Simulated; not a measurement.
# Formation energy and levels of the substitutional impurity Zn_B in BP (F-43m)

Charge states of Zn_B in BP (F-43m), set against the band edges. Model: a cell of 54 host atoms with 1 B taken out and 1 Zn put in.

Method: place-levels on r2SCAN runs: charge-transition levels and formation energies with image-charge correction and potential alignment at the atomic sites; PAW set soft_1.

In doubt: warnings of the run leave room for a lower electronic state (in some of the runs), so energies may not be the lowest and differences between runs may mislead.

**1. Set-up**

The cell holds 54 atoms: 26 B, 27 P and 1 Zn. Cell: a = 9.623 Å, b = 9.623 Å, c = 9.623 Å, α = 60.0°, β = 60.0°, γ = 60.0°. It derives from BP (space group F-43m). Nearest the centre at fractional (0.667, 0.333, 0.667): Zn47 at 0.00 Å, P22 at 1.96 Å, P40 at 1.96 Å, P24 at 1.96 Å, P28 at 1.96 Å, B41 at 3.21 Å, B35 at 3.21 Å, B29 at 3.21 Å.

As a file:

```xyz
54
Lattice="0.0000 6.8046 6.8046 6.8046 0.0000 6.8046 6.8046 6.8046 0.0000" Properties=species:S:1:pos:R:3 pbc="T T T"
B     0.0000    0.0000    0.0000
P     3.4023    3.4023    3.4023
B     2.2682    2.2682    0.0000
P     5.6705    5.6705    3.4023
B     4.5364    4.5364    0.0000
P     7.9386    7.9386    3.4023
B     2.2682    0.0000    2.2682
P     5.6705    3.4023    5.6705
B     4.5364    2.2682    2.2682
P     7.9386    5.6705    5.6705
B     6.8046    4.5364    2.2682
P    10.2068    7.9386    5.6705
B     4.5364    0.0000    4.5364
P     7.9386    3.4023    7.9386
B     6.8046    2.2682    4.5364
P    10.2068    5.6705    7.9386
B     9.0727    4.5364    4.5364
P    12.4750    7.9386    7.9386
B     0.0000    2.2682    2.2682
P     3.4023    5.6705    5.6705
B     2.2682    4.5364    2.2682
P     5.6705    7.9386    5.6705
B     4.5364    6.8046    2.2682
P     7.9386   10.2068    5.6705
B     2.2682    2.2682    4.5364
P     5.6705    5.6705    7.9386
B     4.5364    4.5364    4.5364
P     7.9386    7.9386    7.9386
B     6.8046    6.8046    4.5364
P    10.2068   10.2068    7.9386
B     4.5364    2.2682    6.8046
P     7.9386    5.6705   10.2068
B     6.8046    4.5364    6.8046
P    10.2068    7.9386   10.2068
B     9.0727    6.8046    6.8046
P    12.4750   10.2068   10.2068
B     0.0000    4.5364    4.5364
P     3.4023    7.9386    7.9386
B     2.2682    6.8046    4.5364
P     5.6705   10.2068    7.9386
B     4.5364    9.0727    4.5364
P     7.9386   12.4750    7.9386
B     2.2682    4.5364    6.8046
P     5.6705    7.9386   10.2068
B     4.5364    6.8046    6.8046
P     7.9386   10.2068   10.2068
Zn    6.8046    9.0727    6.8046
P    10.2068   12.4750   10.2068
B     4.5364    4.5364    9.0727
P     7.9386    7.9386   12.4750
B     6.8046    6.8046    9.0727
P    10.2068   10.2068   12.4750
B     9.0727    9.0727    9.0727
P    12.4750   12.4750   12.4750
```

Known beforehand: the electronic dielectric constant, 9.31, and the static one, 9.42, computed on the host (DFPT, PBEsol, on the r2SCAN cell), and a cell off the functional's own equilibrium shifts the ionic part.

The cell's shortest repeat is 9.6 Å.

**2. What was run first**

A transition level is the Fermi level at which two charge states cost the same, so each charge needs its own total energy, at its own relaxed structure.

Each atom starts 0.05 Å or so off its site in a random direction: a symmetric start keeps its symmetry, and would miss off-centre moves and Jahn–Teller distortions. Forces are taken on a 2×2×2 shifted mesh. The cell holds 1 electron more than the neutral one, with a uniform background that keeps it neutral on the whole.

The sampling was tested on the host first: at the k-points planned (1x1x1 shifted 0.25 0.25 0.25) its energy lies 0.152 eV an atom from the dense-mesh value, so the final energies take a denser sampling.

One state's input; the others differ in charge, spin, start and seed, and in occupations where the table says so.

qm1.relax/input.yaml

```yaml
crystal:
  lattice:
    - [0.0, 2.26818541, 2.26818541]
    - [2.26818541, 0.0, 2.26818541]
    - [2.26818541, 2.26818541, 0.0]
  atoms:
    - { symbol: B, position: [0.0, 0.0, 0.0] }
    - { symbol: P, position: [0.75, 0.75, 0.75] }
  supercell: [3, 3, 3]
  defects: [{ substitution: { at: 46, symbol: Zn } }]
total_charge: -1
basis:
  ecutwfc: 500
  xc_grid: 2
hamiltonian:
  xc: r2scan
  pseudopotentials: { kind: paw, paw: { folder: soft_1 } }
kpoints:
  mp_grid: { grid: [2, 2, 2], shift: [0.5, 0.5, 0.5] }
scf:
  occupations: { method: fixed }
  max_iter: 100
output:
  forces: true
  charged_corrections: { epsilon: 9.31, static_epsilon: 9.42 }
relax:
  f_tol: 0.02
  max_steps: 80
  random_displacement: { amplitude: 0.05, seed: 321 }
checkpoint:
  write: "../qm1.relax.run"
  compress: false
  write_wavefunctions: true
  write_every: 100000
```

Started as:

```console
dft run input.yaml --threads 4 --pin off --max-ram 7536MiB --backend cpu --events-out ev --progress --plain --runs-dir out
```

The run of this state that the levels use, under r2SCAN:

qm1.point/input.yaml

```yaml
crystal:
  checkpoint: "../qm1.relax.run"
  host: checkpoint
total_charge: -1
basis:
  ecutwfc: 500
  xc_grid: 2
hamiltonian:
  xc: r2scan
  pseudopotentials: { kind: paw, paw: { folder: soft_1 } }
kpoints:
  mp_grid: { grid: [2, 2, 2], shift: [0.5, 0.5, 0.5] }
scf:
  occupations: { method: fixed }
  max_iter: 100
output:
  forces: true
  eigenvalues: true
  charged_corrections:
    epsilon: 9.31
    static_epsilon: 9.42
    defect_position: [0.666667, 0.333333, 0.666667]
  eigenstates: { localisation: true }
  populations: true
  band_densities: [{ bands: [v1, v1] }, { bands: [c1, c1] }]
  write_density: true
  write_potential: true
  volumetric_format: npy
  elf: true
checkpoint:
  read: "../qm1.relax.run"
  write: "../qm1.point.run"
  compress: false
  write_wavefunctions: false
  write_every: 100000
```

Relaxations under r2SCAN at a 2×2×2 shifted mesh; times on 4 threads of Arm Neoverse V1, shared host:

| charge | moment (μB) | occupations | outcome | steps | largest displacement against the far atoms (Å) | time |
| --- | --- | --- | --- | --- | --- | --- |
| −1 | 0 | fixed | converged | 5 | 0.18 | 2.6 min |
| 0 | 1 | fixed | converged | 18 | 0.20 | 18 min |
| +1 | 0 | fixed | converged | 8 | 0.22 | 4.8 min |
| +1 | 2 | fixed | converged | 5 | 0.22 | 6.2 min |

Single points under r2SCAN at a 2×2×2 shifted mesh; times on 4 threads of Arm Neoverse V1, shared host:

| charge | moment (μB) | occupations | outcome | time |
| --- | --- | --- | --- | --- |
| −1 | 0 | fixed | converged | 28 s |
| 0 | 1 | fixed | converged | 64 s |
| +1 | 0 | fixed | converged | 29 s |
| +1 | 2 | fixed | converged | 64 s |

Distances (Å) from Zn47 to the nearest atoms after relaxation with r2SCAN:

| charge | moment (μB) | 1. | 2. | 3. | 4. | 5. | 6. |
| --- | --- | --- | --- | --- | --- | --- | --- |
| −1 | 0 | P 2.14 | P 2.14 | P 2.14 | P 2.14 | B 3.24 | B 3.24 |
| 0 | 1 | P 2.14 | P 2.16 | P 2.17 | P 2.18 | B 3.22 | B 3.22 |
| +1 | 0 | P 2.13 | P 2.18 | P 2.18 | P 2.21 | B 3.21 | B 3.21 |
| +1 | 2 | P 2.18 | P 2.18 | P 2.18 | P 2.19 | B 3.23 | B 3.23 |

**3. place-levels, r2SCAN**

A charged cell interacts with its images and the background, and its potential has another zero than the host's. place-levels removes the first by a point-charge model, screened by the static dielectric constant since the ions have relaxed around the charge, and the second by comparing potentials at atoms far from the defect.

The host is a run of the defect-free crystal in the same cutoffs, grids and k-points, so that basis and sampling errors cancel in part in the differences. The host is run in a cell of 2 atoms on a matching mesh. Its band edges are searched through the zone by a band path, so the gap is smaller than, or equal to, that on the mesh. Chemical potentials are energies per atom of B (alpha-rhombohedral (B12)) and Zn (hcp), run with the same functional and cutoff.

levels.point.yaml

```yaml
host:
  run: host.point.run
states: [qm1.point.run, q0_M1.point.run, qp1.point.run, qp1_M2.point.run]
geometry_from:
  qm1.point.run: qm1.relax.run
  q0_M1.point.run: q0_M1.relax.run
  qp1.point.run: qp1.relax.run
  qp1_M2.point.run: qp1_M2.relax.run
  host.point.run: host.relax.run
chemical_potentials:
  B:
    energy: -156.554104
    dataset: <sha256 of the dataset>
  Zn:
    energy: -3325.676395
    dataset: "<sha256 of the dataset>"
epsilon: 9.31
static_epsilon: 9.42
vertical:
  - { from: qm1.point.run, to: qm1.point_neutral.run }
  - { from: qp1.point.run, to: qp1.point_neutral.run }
  - { from: qp1_M2.point.run, to: qp1_M2.point_neutral.run }
```

Started as:

```console
dft place-levels levels.point.yaml -- --threads 4 --pin off --max-ram 7536MiB
```

Numbers of over 12 decimals in the logs are rounded to 6 here.

Log:

```text
[... repeated set-up lines and file paths are left out, and long positions are rounded to six places ...]
(+1/0) 0.049 eV beneath the valence edge (-0.136 eV without the band-filling correction), in the valence band
(0/-1) 0.332 eV above the valence edge, 1.075 eV under the conduction edge
formation energy of charge +1: +3.381 eV with the Fermi level at the valence edge
formation energy of charge 0: +3.331 eV with the Fermi level at the valence edge
formation energy of charge -1: +3.663 eV with the Fermi level at the valence edge
vertical -1 to 0: no energy, since no alignment is typed
  the change from vertical[0].from (qm1.point.run) to vertical[0].to (qm1.point_neutral.run): by its potential at epsilon 9.31 it stands at 0.621 0.297 0.634, with an rms radius of about 3.0 Å (1.6 1.7 1.8 Å across the planes of the cell's vectors); [...]
vertical +1 to 0: no energy, since no alignment is typed
  the change from vertical[1].from (qp1.point.run) to vertical[1].to (qp1.point_neutral.run): by its potential at epsilon 9.31 it stands at 0.611 0.289 0.613, with an rms radius of about 3.4 Å (1.9 2.1 1.9 Å across the planes of the cell's vectors); [...]
vertical +1 to 0: no energy, since no alignment is typed
  the change from vertical[2].from (qp1_M2.point.run) to vertical[2].to (qp1_M2.point_neutral.run): by its potential at epsilon 9.31 it stands at 0.606 0.272 0.613, with an rms radius of about 2.3 Å (1.2 1.2 1.5 Å across the planes of the cell's vectors); [...]
  edges by r2scan, gap 1.407 eV; the host is sampled to repeats of 19.25 Å
  the defect's cells are sampled to repeats of 19.25 Å, like sampling
  charge +1: -27925.4747 eV with its correction of +0.272 eV, at epsilon 9.42, aligned at sites: +0.0145 eV, mean over 19 atomic sites at or beyond 4.81 Å from the defect at [0.6667, 0.3333, 0.6667], with +0.000000 for the charge's moments and without [...]
  charge 0: +0.000 eV for its dipole among its images, +0.000 omitted
  charge -1: -27906.8203 eV with its correction of +0.076 eV, at epsilon 9.42, aligned at sites: +0.1813 eV, mean over 19 atomic sites at or beyond 4.81 Å from the defect at [0.6667, 0.3333, 0.6667], with +0.000000 for the charge's moments and without [...]
  charge +1: states[3] (qp1_M2.point.run) stands 0.062 eV higher, with a moment of 2.00 μB against 0.00
  of states[2] (qp1.point.run): it parts from the run at its places by a charge that spreads by about 2.1 Å along one vector (1.4 Å or more is wide), by its potential at epsilon 9.31, taken for that of held ions (one typed too small widens it), where the cell [...]
  of states[1] (q0_M1.point.run): its alignment with the host at atomic sites is doubtful: the mean over the far sites moves by +0.0686 eV from their farther parts to their nearer, more than 0.05 eV. [...]
  of states[0] (qm1.point.run): it parts from the run at its places by a charge that spreads by about 1.8 Å along one vector (1.4 Å or more is wide), by its potential at epsilon 9.31, taken for that of held ions (one typed too small widens it), where the cell [...]
  of states[3] (qp1_M2.point.run): it parts from the run at its places by a charge that spreads by about 1.5 Å along one vector (1.4 Å or more is wide), by its potential at epsilon 9.31, taken for that of held ions (one typed too small widens it), where the [...]
  of vertical[0].from (qm1.point.run): it parts from the run at its places by a charge that spreads by about 1.8 Å along one vector (1.4 Å or more is wide), by its potential at epsilon 9.31, taken for that of held ions (one typed too small widens it), where [...]
  of vertical[0].to (qm1.point_neutral.run): band_overlap_at_count; minimisation_begun; stability_check_not_made
  of vertical[1].from (qp1.point.run): band_overlap_at_count; of the run under geometry_from: band_overlap_at_count; [...]
  of vertical[1].to (qp1.point_neutral.run): band_overlap_at_count; stability_check_not_made
  of vertical[2].from (qp1_M2.point.run): stability_check_not_made; [...]
  of vertical[2].to (qp1_M2.point_neutral.run): band_overlap_at_count; minimisation_begun; stability_check_not_made
```

Run time: 0.45 s. Hardware: 4 threads of Arm Neoverse V1, shared host.

Levels between the charges placed, in eV above the valence top:

|  | gap (eV) | (+1/0) | (0/−1) |
| --- | --- | --- | --- |
| r2SCAN | 1.41 | -0.05 | 0.33 |

Corrections by state:

| charge | moment (μB) | image terms and alignment (eV) | band filling (eV) | ε used | over the lowest of its charge, as the program ranks them, band filling apart (eV) |
| --- | --- | --- | --- | --- | --- |
| +1 | 0.0 | 0.272 | -0.087 | 9.42 | 0.000 |
| 0 | 1.0 | 0.000 | - | - | 0.000 |
| −1 | 0.0 | 0.076 | - | 9.42 | 0.000 |
| +1 | 2.0 | 0.288 | - | 9.42 | 0.062 |

The charged structures listed were also run neutral, and place-levels reads from each pair, by the potential or the spins, how wide the charge is by which they differ; that can be the carrier of either run.

| charge | rms radius (Å) | spread where it is widest against the cell (Å) | wide from (Å) | reading |
| --- | --- | --- | --- | --- |
| +1 | 3.4 | 2.08 | 1.36 | wide |
| −1 | 3.0 | 1.84 | 1.36 | wide |

The neutral runs of these pairs need not share the spin of the lowest neutral state, and very wide values only mean spread over the cell.

From the program's caveats on the states, each cut to its opening words:

- charge +1: it parts from the run at its places by a charge that spreads by about 2.1 Å along one vector (1.4 Å or more is wide), by its potential at epsilon 9.31, taken [...]
- charge +1: a band-filling correction moves a carrier to the host's band edge, which changes its energy by -0.087 eV
- charge +1, 0 (1 μB): filled levels lie above empty ones at the fixed electron count
- charge 0 (1 μB): its alignment with the host at atomic sites is doubtful: the mean over the far sites moves by +0.0686 eV from their farther parts to their nearer, more than [...]
- charge 0 (1 μB), +1 (2 μB): flagged: stability check not made
- charge −1: it parts from the run at its places by a charge that spreads by about 1.8 Å along one vector (1.4 Å or more is wide), by its potential at epsilon 9.31, taken [...]
- charge −1: its alignment with the host at atomic sites is doubtful: the mean over the far sites moves by +0.1873 eV from their farther parts to their nearer, more than [...]
- charge +1 (2 μB): it parts from the run at its places by a charge that spreads by about 1.5 Å along one vector (1.4 Å or more is wide), by its potential at epsilon 9.31, taken [...]
- charge +1 (2 μB): its alignment with the host at atomic sites is doubtful: the mean over the far sites moves by -0.0619 eV from their farther parts to their nearer, more than [...]

Chemical potentials of the elements' reference phases, run alike. Formation energy by charge state (elemental references; gap 1.41 eV):

| charge | at valence top (eV) | at conduction bottom (eV) | correction included (eV) |
| --- | --- | --- | --- |
| +1 | 3.38 | 4.79 | 0.19 |
| 0 | 3.33 | 3.33 | 0.00 |
| −1 | 3.66 | 2.26 | 0.08 |

```
Fermi level (eV)  lowest formation energy (eV)
            0.00                          3.33
            0.13                          3.33
            0.26                          3.33
            0.38                          3.28
            0.51                          3.15
            0.64                          3.02
            0.77                          2.89
            0.90                          2.77
            1.02                          2.64
            1.15                          2.51
            1.28                          2.38
            1.41                          2.26
```

**4. Outcome**

| Quantity | Value |
| --- | --- |
| gap of the host | 1.41 eV (r2SCAN) |
| level (plus 1/0) | 0.05 eV below the valence top (-0.14 eV above the valence top without the band-filling term) |
| level (0/minus 1) | 0.33 eV above the valence top |
| lowest of the charges placed, just above the valence top (0.02 eV) | 0 |
| lowest of the charges placed, just below the conduction bottom (0.02 eV) | −1 |
| lowest formation energy at mid-gap of the charges run, elemental references | 2.96 eV |

What this shows: Of the charges placed (−1, 0 and +1), the lowest changes at 0.33 eV (0/−1) above the valence top, in a gap of 1.41 eV. Charges below −1 were not placed, so these runs say nothing of levels that involve them. States placed: +1 at 0 μB and 2 μB; 0 at 1 μB; −1 at 0 μB. Other spin states or structures, where not listed, weren't placed. The program finds carriers beyond a band edge of the host and adds a band-filling term at charge +1 (-0.09 eV); steps to such a charge show no bound level, and a defect level inside a band would be read the same way. Zn is taken at its element; compounds, which aren't counted here, bound the chemical potentials and would shift these formation energies. The program doubts the alignment of potentials for at least one state, a sign that the cell is small. Keep in mind: r2SCAN makes the gap too small and tends to spread out bound carriers.

[Logs are printed without paths, hosts, clocks, repeated set-up lines and the standing remarks that a program may print on its own settings, such as how far it seeks lower states.]

[Hosts, paths, dates, database ids (printed as entryN), source tags and the programs' standing remarks are cut or masked in the printed files.]

[Where a table of states has a column of steps, it counts the stored structures, which are thinned; the runs took as many ionic steps or more.]

[A defect's name tells the site on which it was built; relaxed atoms can leave that site.]

[For some hosts the program warned that the k-mesh of the response run may be too coarse for force constants and the static dielectric constant; such warnings are not shown here.]
